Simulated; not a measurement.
# MnH2O2 (model structure): convergence and level of theory in optics

Aim: to see which settings the spectrum of MnH2O2 (model structure) depends on, and what each costs. The cell was made here by substitution or stacking, whether or not such a phase is known.

Calculated with an electronic-structure code; DFT, PBE+U, plane-wave PAW, default files, scalar-relativistic, independent-particle optical response without local fields.

## Step 1: Set-up

The cell holds 5 atoms: 1 Mn, 2 O and 2 H. Its edges and angles: a = 3.396 Å, b = 3.396 Å, c = 32.291 Å, α = 90.0°, β = 90.0°, γ = 120.0°. All Zn replaced by Mn in a single layer of ZnH2O2. Vacuum lies along c. The height across the vacuum is the one that the program set for its solve, not the one typed.

As a file:

```cif
data_structure
_symmetry_space_group_name_H-M 'P 1'
_symmetry_Int_Tables_number 1
_cell_length_a 3.3962
_cell_length_b 3.3962
_cell_length_c 32.2907
_cell_angle_alpha 90.000
_cell_angle_beta 90.000
_cell_angle_gamma 120.000
_cell_volume 322.54
loop_
_atom_site_label
_atom_site_type_symbol
_atom_site_fract_x
_atom_site_fract_y
_atom_site_fract_z
_atom_site_occupancy
Mn1 Mn 0.33333 0.66667 0.31045 1
O2 O 0.00000 0.00000 0.34450 1
O3 O 0.66667 0.33333 0.27640 1
H4 H 0.00000 0.00000 0.37619 1
H5 H 0.66667 0.33333 0.24471 1
```

## Step 2: Relaxation

The structure was built or cut out here, so it is relaxed before any spectrum is computed.

This step: DFT, PBE+U, plane-wave PAW, default files, scalar-relativistic, relaxation.

The input, input.yaml:

```yaml
crystal:
  lattice:
    - [3.39616246, 0.0, 0.0]
    - [-1.69808123, 2.94116297, 0.0]
    - [0.0, 0.0, 20.0492705]
  atoms:
    - { symbol: Mn, position: [0.33333333, 0.66666667, 0.5], spin: 4.0 }
    - { symbol: O, position: [0.0, 0.0, 0.55483282] }
    - { symbol: O, position: [0.66666667, 0.33333333, 0.44516718] }
    - { symbol: H, position: [0.0, 0.0, 0.60587236] }
    - { symbol: H, position: [0.66666667, 0.33333333, 0.39412764] }
  periodic: [true, true, false]
magnetization:
  spin_polarized: true
kpoints:
  mp_grid: { grid: [9, 9, 1] }
scf:
  occupations: { method: fermi_dirac, width: 0.05 }
hamiltonian:
  xc: pbe
  pseudopotentials: { kind: paw }
  hubbard: [{ species: Mn, l: d, u_eff: 3.9 }]
output:
  forces: true
  stress: true
relax:
  f_tol: 0.02
  max_steps: 50
  cell: {}
```

The run is started by

```bash
$ dft run input.yaml --threads 4 --pin off --max-ram 8192MiB --backend cpu --events-out ev --progress --plain --runs-dir out
```

Numbers of over 12 decimals in the logs are rounded to 6 here.

Log:

```text
[...]
- [3.390763, 0, 0]
    - [-1.695382, 2.936487, 0]
    - [0, 0, 32.290654]
  atoms:
    - { symbol: Mn, position: [0.333333, 0.666667, 0.310450] }
    - { symbol: O, position: [-3.4329076490615446e-17, -3.885780582052145e-17, 0.343527] }
    - { symbol: O, position: [0.666667, 0.333333, 0.277373] }
    - { symbol: H, position: [-3.617866088184223e-17, -3.885780582052145e-17, 0.373466] }
    - { symbol: H, position: [0.666667, 0.333333, 0.247435] }
[key lines of the parts left out:]
SCF converged after 5 iterations
Magnetization: 5.0000 μB (17.0000 up, 12.0000 down)
Free energy (F): -5065.388545 eV
Fermi energy:    -2.344157 eV
P = ½ c Tr σ = 0.0111 N/m
```

Wall time 44 s (4 threads of Intel Xeon Platinum 8259CL at 2.50GHz (Skylake/Cascade Lake), shared host); peak memory 0.79 GiB.

With the open boundary the program solves in a cell lengthened to 32.3 Å along the normal; volumes below are of that cell.

Relaxation path:

```tsv
step	energy less that of the first step (eV)	largest force component (eV/Å)	volume (Å³)
1	0.0000	2.3219	322.54
2	-0.1351	0.8235	324.97
3	-0.1503	0.1863	322.36
4	-0.1511	0.0067	322.13
5	-0.1516	0.0012	321.52
6*	-0.1509	0.0014	321.52
6*	-0.1509	0.0014	321.52
```

Relaxation steps marked * repeat the geometry before them on a plane-wave basis chosen anew for their cell, so energy and pressure can jump there.

Forces are held to the 12 operations that the run works with; a distortion that breaks them can't arise in this run.

```tsv
cell as run	before	after	change
a (Å)	3.396	3.391	-0.2 %
b (Å)	3.396	3.391	-0.2 %
```

The atoms that moved most (Å, along periodic axes as changes of fractional coordinates times the final cell, across vacuum about the mean position):

```tsv
atom	dx	dy	dz	length
H4	0.000	0.000	-0.088	0.088
H5	0.000	0.000	0.088	0.088
O3	0.000	0.000	0.031	0.031
O2	0.000	0.000	-0.031	0.031
```

The relaxed structure:

```cif
data_structure
_symmetry_space_group_name_H-M 'P 1'
_symmetry_Int_Tables_number 1
_cell_length_a 3.3908
_cell_length_b 3.3908
_cell_length_c 32.2907
_cell_angle_alpha 90.000
_cell_angle_beta 90.000
_cell_angle_gamma 120.000
_cell_volume 321.52
loop_
_atom_site_label
_atom_site_type_symbol
_atom_site_fract_x
_atom_site_fract_y
_atom_site_fract_z
_atom_site_occupancy
Mn1 Mn 0.33333 0.66667 0.31045 1
O2 O 0.00000 0.00000 0.34353 1
O3 O 0.66667 0.33333 0.27737 1
H4 H 0.00000 0.00000 0.37347 1
H5 H 0.66667 0.33333 0.24743 1
```

The relaxation ends with a largest force component of 0.0014 eV/Å.

## Step 3: Spectrum

With the density converged, the vertical transitions are summed over the zone.

This step: DFT, PBE+U, plane-wave PAW, default files, scalar-relativistic, independent-particle optical response without local fields.

input.yaml, the sections that differ from step 2:

```yaml
crystal:
  lattice:
    - [3.3907633634, 0.0, 0.0]
    - [-1.6953816817, 2.9364872109, 0.0]
    - [0.0, 0.0, 19.07]
  atoms:
    - { symbol: Mn, position: [0.3333333333, 0.6666666667, 0.5], spin: 4.0 }
    - { symbol: O, position: [0.0, 0.0, 0.5560085658] }
    - { symbol: O, position: [0.6666666667, 0.3333333333, 0.4439914342] }
    - { symbol: H, position: [0.0, 0.0, 0.6067021641] }
    - { symbol: H, position: [0.6666666667, 0.3333333333, 0.3932978359] }
scf:
  occupations: { method: gaussian, width: 0.02 }
output:
  optics:
    e_range: [0, 10]
    de: 0.05
    sigma: 0.15
    nscf_kmesh: { grid: [12, 12, 1] }
    bands: { spectra_wanted_up_to: 10 }
# magnetization, kpoints, hamiltonian: as in step 2
# relax: removed
```

Log:

```text
[...]
Crystal: 5 atoms, lattice volume = 189.879 Å³
Basis set: ecut = 420 eV, 3723 PW (Γ)
Bands: 22, of which v1, the nominal top of the filled ones, is band 15 counted from 1 (14 counted from 0)
[...]
k-points: 12 of 81
[...]
SCF 1 converged in 15 iterations: F = -5065.388557 eV  dr2 = 8.76e-13
[...]
SCF converged after 15 iterations
Magnetization: 5.0000 μB (17.0000 up, 12.0000 down)
[...]
Free energy (F): -5065.388557 eV
[...]
Fermi energy:    -0.229641 eV
[...]
(head of the table of spectra)
# eps_inf(xx yy zz) = 1.585591 1.585591 1.533819
# eps_inf_bands = all
# eps_inf_summed_bands(xx yy zz) = 1.510832 1.510832 1.466484
# eps_inf_completed(xx yy zz) = 1.585591 1.585591 1.533819
# k_sum = mesh_cells
# eps2_relative_error = 0.0009
# eps_inf_relative_error = 0.0061
# f_sum_n_eff(xx yy zz) = 9.207636 9.207636 11.066798 of n_electrons = 29.000000
# f_sum_n_eff_momentum_only(xx yy zz) = 7.094810 7.094810 8.953467
# n_bands = 41
# n_bands_set_by = photon_energy
# valid_up_to_ev = 14.152799
# evaluated_top_ev = 99.900000
# all_electron_strengths = true
# band_completion = completed
# lanczos_steps = 10
# wanted_up_to_ev = 10.000000
# change_inside_cells = 0.0011 (estimated)
```

It took 36 s on 4 threads; peak memory 1.2 GiB.

Read-outs, printed or worked out from the files:

- magnetization: 5.000 μB
- absolute magnetization: 5.000 μB
- site moments: 4.314, 0.02407, 0.02407, 0.003069, 0.003069 μB
- static polarisability along x: 0.8887 Å
- onset (0.5 % absorbance, or the direct gap if higher): 3.458 eV
- strongest absorbance peak: 8.770 eV
- peak absorbance: 5.769 %
- least direct gap on the mesh: 1.539 eV
- bands summed: 41
- spectra valid up to: 14.15 eV
- program's estimate of the k-sum error in Im epsilon: 0.09 %
- electrons in the f-sum: 9.208

The absorbance of the free sheet, E ∥ x or y has structure finer than the step of the table below, so its rows give means over 0.5 eV, whole bins alone (the curve runs from 0 to 10 eV). Peaks (eV: height): 8.20: 5.50, 8.75: 5.76.

Table of absorbance of the free sheet, E ∥ x or y by photon energy; means over each step:

```tsv
photon energy (eV)	absorbance of the free sheet, E ∥ x or y (%)
1.0	0
1.5	0.0125
2.0	0.135
2.5	0.410
3.0	0.344
3.5	0.744
4.0	1.44
4.5	1.15
5.0	1.07
5.5	1.39
6.0	1.49
6.5	2.61
7.0	3.70
7.5	4.19
8.0	5.14
8.5	4.98
9.0	5.42
9.5	3.62
```

## Step 4: Line width, 0.03 eV

The broadening is typed; it stands in for lifetimes and for the finite mesh, and it sets peak heights.

Edit input.yaml of step 3 so:

```diff
@@ -25,3 +25,3 @@
     de: 0.05
-    sigma: 0.15
+    sigma: 0.03
     nscf_kmesh: { grid: [12, 12, 1] }
```

Log:

```text
[...]
Crystal: 5 atoms, lattice volume = 189.879 Å³
Basis set: ecut = 420 eV, 3723 PW (Γ)
Bands: 22, of which v1, the nominal top of the filled ones, is band 15 counted from 1 (14 counted from 0)
[...]
k-points: 12 of 81
[...]
SCF 1 converged in 15 iterations: F = -5065.388557 eV  dr2 = 8.76e-13
[...]
SCF converged after 15 iterations
Magnetization: 5.0000 μB (17.0000 up, 12.0000 down)
[...]
Free energy (F): -5065.388557 eV
[...]
Fermi energy:    -0.229641 eV
[...]
(head of the table of spectra)
# eps_inf(xx yy zz) = 1.585468 1.585468 1.533223
# eps_inf_bands = all
# eps_inf_summed_bands(xx yy zz) = 1.508108 1.508108 1.462603
# eps_inf_completed(xx yy zz) = 1.585468 1.585468 1.533223
# k_sum = mesh_cells
# eps2_relative_error = 0.0010
# eps_inf_relative_error = 0.0063
# f_sum_n_eff(xx yy zz) = 9.068419 9.068419 10.876083 of n_electrons = 29.000000
# f_sum_n_eff_momentum_only(xx yy zz) = 6.977060 6.977060 8.791869
# n_bands = 40
# n_bands_set_by = photon_energy
# valid_up_to_ev = 13.850258
# evaluated_top_ev = 98.850000
# all_electron_strengths = true
# band_completion = completed
# lanczos_steps = 10
# wanted_up_to_ev = 10.000000
# change_inside_cells = 0.0011 (estimated)
```

Elapsed: 38 s, on 4 threads; peak memory 1 GiB; 2.3 min of CPU time.

This step gave:

| Item | Value |
| --- | --- |
| static polarisability along x | 0.8885 Å |
| onset (0.5 % absorbance, or the direct gap if higher) | 2.248 eV |
| strongest absorbance peak | 8.691 eV |
| peak absorbance | 6.911 % |
| bands summed | 40 |
| spectra valid up to | 13.85 eV |
| program's estimate of the k-sum error in Im epsilon | 0.1 % |
| electrons in the f-sum | 9.068 |

The absorbance of the free sheet has structure finer than the step of the table below, so its rows give means over 0.25 eV, whole bins alone (the curve runs from 0 to 10 eV). Peaks (eV: height): base run 8.200: 5.50, 8.750: 5.76; line width, 0.03 eV 6.850: 4.72, 7.100: 4.47, 8.300: 6.09, 8.700: 6.88, 9.950: 4.17.

The runs together. Absorbance of the free sheet against photon energy; means over each step:

```tsv
photon energy (eV)	base run (%)	line width, 0.03 eV (%)
1.25	1.4e-4	0
1.50	0.00828	0.00472
1.75	0.0446	0.0463
2.00	0.106	0.0833
2.25	0.341	0.377
2.50	0.423	0.423
2.75	0.373	0.370
3.00	0.342	0.340
3.25	0.335	0.324
3.50	0.668	0.597
3.75	1.40	1.51
4.00	1.44	1.42
4.25	1.33	1.34
4.50	1.14	1.13
4.75	1.01	1.00
5.00	1.02	0.970
5.25	1.36	1.40
5.50	1.42	1.44
5.75	1.32	1.26
6.00	1.51	1.55
6.25	1.75	1.63
6.50	2.60	2.64
6.75	3.57	3.77
7.00	3.67	3.56
7.25	3.75	3.71
7.50	4.16	4.11
7.75	4.73	4.84
8.00	5.12	5.05
8.25	5.29	5.54
8.50	4.64	4.15
8.75	5.62	5.91
9.00	5.50	5.56
9.25	4.58	4.58
9.50	3.52	3.47
9.75	3.37	3.24
```

The static polarisability hardly moves (0.8887 to 0.8885 Å), the least direct gap stays at 1.54 eV, the onset goes from 3.46 to 2.25 eV and the strongest peak goes from 8.77 to 8.69 eV, at about the same cost.

## Step 5: Functional r2SCAN

The geometry of step 3 again, with the functional and the cutoff changed.

One rung up from the GGA: a meta-GGA.

This step: DFT, r2SCAN+U, plane-wave PAW, default files, scalar-relativistic, independent-particle optical response without local fields.

Edit input.yaml of step 4 so:

```diff
@@ -18,3 +18,3 @@
 hamiltonian:
-  xc: pbe
+  xc: r2scan
   pseudopotentials: { kind: paw }
@@ -25,3 +25,3 @@
     de: 0.05
-    sigma: 0.03
+    sigma: 0.15
     nscf_kmesh: { grid: [12, 12, 1] }
```

Total energies of two functionals don't compare. The cutoff isn't typed and follows the default for these files.

Log:

```text
[...]
Crystal: 5 atoms, lattice volume = 189.879 Å³
Basis set: ecut = 500 eV, 4845 PW (Γ), exchange–correlation on 100×100×576 points (64 copies of the dense FFT grid, shifted against one another)
Bands: 22, of which v1, the nominal top of the filled ones, is band 15 counted from 1 (14 counted from 0)
[...]
k-points: 12 of 81
[...]
SCF 1 converged in 18 iterations: F = -5074.111419 eV  dr2 = 3.54e-13
[...]
SCF converged after 18 iterations
Magnetization: 5.0000 μB (17.0000 up, 12.0000 down)
[...]
Free energy (F): -5074.111419 eV
[...]
Fermi energy:    -0.249236 eV
[...]
(head of the table of spectra)
# eps_inf(xx yy zz) = 1.481150 1.481150 1.457659
# eps_inf_bands = all
# eps_inf_summed_bands(xx yy zz) = 1.403927 1.403927 1.386240
# eps_inf_completed(xx yy zz) = 1.481150 1.481150 1.457659
# k_sum = mesh_cells
# eps2_relative_error = 0.0011
# eps_inf_relative_error = 0.0064
# f_sum_n_eff(xx yy zz) = 9.151221 9.151221 11.083225 of n_electrons = 29.000000
# f_sum_n_eff_momentum_only(xx yy zz) = 6.404915 6.404915 8.181372
# n_bands = 40
# n_bands_set_by = photon_energy
# valid_up_to_ev = 14.287577
# evaluated_top_ev = 103.700000
# all_electron_strengths = true
# band_completion = completed
# lanczos_steps = 11
# wanted_up_to_ev = 10.000000
# change_inside_cells = 0.0008 (estimated)
```

The job ended after 76 s (4 threads; peak memory 1.5 GiB).

Read-outs, printed or worked out from the files:

| Item | Value |
| --- | --- |
| absolute magnetization | 5.001 μB |
| site moments | 4.367, 0.02312, 0.02312, 0.002623, 0.002623 μB |
| static polarisability along x | 0.7302 Å |
| onset (0.5 % absorbance, or the direct gap if higher) | 4.147 eV |
| strongest absorbance peak | 9.662 eV |
| peak absorbance | 5.890 % |
| least direct gap on the mesh | 2.262 eV |
| spectra valid up to | 14.29 eV |
| program's estimate of the k-sum error in Im epsilon | 0.11 % |
| electrons in the f-sum | 9.151 |

The runs together. Table of absorbance of the free sheet by photon energy; read off at these points:

```tsv
photon energy (eV)	base run (%)	functional r2SCAN (%)
1.250	2.3e-5	0
1.500	0.00602	0
1.750	0.0450	0
2.000	0.0933	4.4e-5
2.250	0.360	0.00690
2.500	0.425	0.0407
2.750	0.372	0.0759
3.000	0.341	0.265
3.250	0.327	0.395
3.500	0.618	0.358
3.750	1.46	0.335
3.850	1.51	0.330
4.000	1.43	0.336
4.250	1.34	0.814
4.500	1.14	1.39
4.750	1.01	1.52
5.000	0.991	1.30
5.250	1.38	1.11
5.500	1.43	1.02
5.750	1.28	1.20
6.000	1.53	1.31
6.250	1.68	1.36
6.500	2.61	1.37
6.750	3.66	1.47
7.000	3.61	1.85
7.250	3.71	2.21
7.500	4.14	2.30
7.750	4.79	2.46
8.000	5.09	3.27
8.200	5.50	3.58
8.250	5.43	3.56
8.500	4.40	3.90
8.750	5.76	4.44
9.000	5.54	4.86
9.250	4.58	4.61
9.500	3.48	5.39
9.650	3.22	5.89
9.750	3.30	5.73
10.000	3.74	5.33
```

The static polarisability goes from 0.889 to 0.730 Å, the least direct gap goes from 1.54 to 2.26 eV and the onset goes from 3.46 to 4.15 eV, at 2.1 times the base run's time.

## Step 6: A changed input

In this try the input is made faulty on purpose, to show what that does.

This step: DFT, PBE+U, plane-wave PAW, default files, scalar-relativistic, independent-particle optical response without local fields.

Edit input.yaml of step 5 so:

```diff
@@ -17,4 +17,5 @@
   occupations: { method: gaussian, width: 0.02 }
+  max_iter: 60
 hamiltonian:
-  xc: r2scan
+  xc: pbe
   pseudopotentials: { kind: paw }
@@ -25,3 +26,3 @@
     de: 0.05
-    sigma: 0.15
+    sigma: "100 fs"
     nscf_kmesh: { grid: [12, 12, 1] }
```

Log:

```text
Error: YAML parse error: error: line 27 column 12: expected [energy], got [time] (`fs`)
  --> <input>:27:12
   |
25 |     e_range: [0, 10]
26 |     de: 0.05
27 |     sigma: "100 fs"
   |            ^ expected [energy], got [time] (`fs`)
28 |     nscf_kmesh: { grid: [12, 12, 1] }
29 |     bands: { spectra_wanted_up_to: 10 }
   |
```

Run time: 0.05 s. Hardware: 4 threads; peak memory 0.033 GiB.

The run ended with an error.

The program's message: “Error: YAML parse error: error: line 27 column 12: expected [energy], got [time] (`fs`)”

The change that led to it: output.optics.sigma = "100 fs".

The cure is to go back to the base run's input.

## Step 7: Coarser mesh, 6×6×1

A change of the response mesh tests the sum over the zone.

Edit input.yaml of step 6 so:

```diff
@@ -17,3 +17,2 @@
   occupations: { method: gaussian, width: 0.02 }
-  max_iter: 60
 hamiltonian:
@@ -26,4 +25,4 @@
     de: 0.05
-    sigma: "100 fs"
-    nscf_kmesh: { grid: [12, 12, 1] }
+    sigma: 0.15
+    nscf_kmesh: { grid: [6, 6, 1] }
     bands: { spectra_wanted_up_to: 10 }
```

Log:

```text
[...]
Crystal: 5 atoms, lattice volume = 189.879 Å³
Basis set: ecut = 420 eV, 3723 PW (Γ)
Bands: 22, of which v1, the nominal top of the filled ones, is band 15 counted from 1 (14 counted from 0)
[...]
k-points: 12 of 81
[...]
SCF 1 converged in 15 iterations: F = -5065.388557 eV  dr2 = 8.76e-13
[...]
SCF converged after 15 iterations
Magnetization: 5.0000 μB (17.0000 up, 12.0000 down)
[...]
Free energy (F): -5065.388557 eV
[...]
Fermi energy:    -0.229641 eV
[...]
(head of the table of spectra)
# eps_inf(xx yy zz) = 1.585410 1.585410 1.532171
# eps_inf_bands = all
# eps_inf_summed_bands(xx yy zz) = 1.511058 1.511058 1.466735
# eps_inf_completed(xx yy zz) = 1.585410 1.585410 1.532171
# k_sum = mesh_cells
# eps2_relative_error = 0.0010
# eps_inf_relative_error = 0.0077
# f_sum_n_eff(xx yy zz) = 9.222473 9.222473 11.079530 of n_electrons = 29.000000
# f_sum_n_eff_momentum_only(xx yy zz) = 7.105142 7.105142 8.967919
# n_bands = 41
# n_bands_set_by = photon_energy
# valid_up_to_ev = 14.152499
# evaluated_top_ev = 100.100000
# all_electron_strengths = true
# band_completion = completed
# lanczos_steps = 11
# wanted_up_to_ev = 10.000000
# change_inside_cells = 0.0024 (estimated)
```

The job ended after 19 s (4 threads; peak memory 0.92 GiB).

Numbers from this step:

| Item | Value |
| --- | --- |
| absolute magnetization | 5.000 μB |
| site moments | 4.314, 0.02407, 0.02407, 0.003069, 0.003069 μB |
| static polarisability along x | 0.8884 Å |
| onset (0.5 % absorbance, or the direct gap if higher) | 3.458 eV |
| strongest absorbance peak | 8.770 eV |
| peak absorbance | 5.769 % |
| least direct gap on the mesh | 1.539 eV |
| bands summed | 41 |
| spectra valid up to | 14.15 eV |
| program's estimate of the k-sum error in Im epsilon | 0.1 % |
| electrons in the f-sum | 9.222 |

[end of part 1 of 2]

[Logs are printed without paths, hosts, clocks, repeated set-up lines and the standing remarks that a program may print on its own settings, such as how far it seeks lower states.]

[Hosts, paths, dates, database ids (printed as entryN), source tags and the programs' standing remarks are cut or masked in the printed files.]
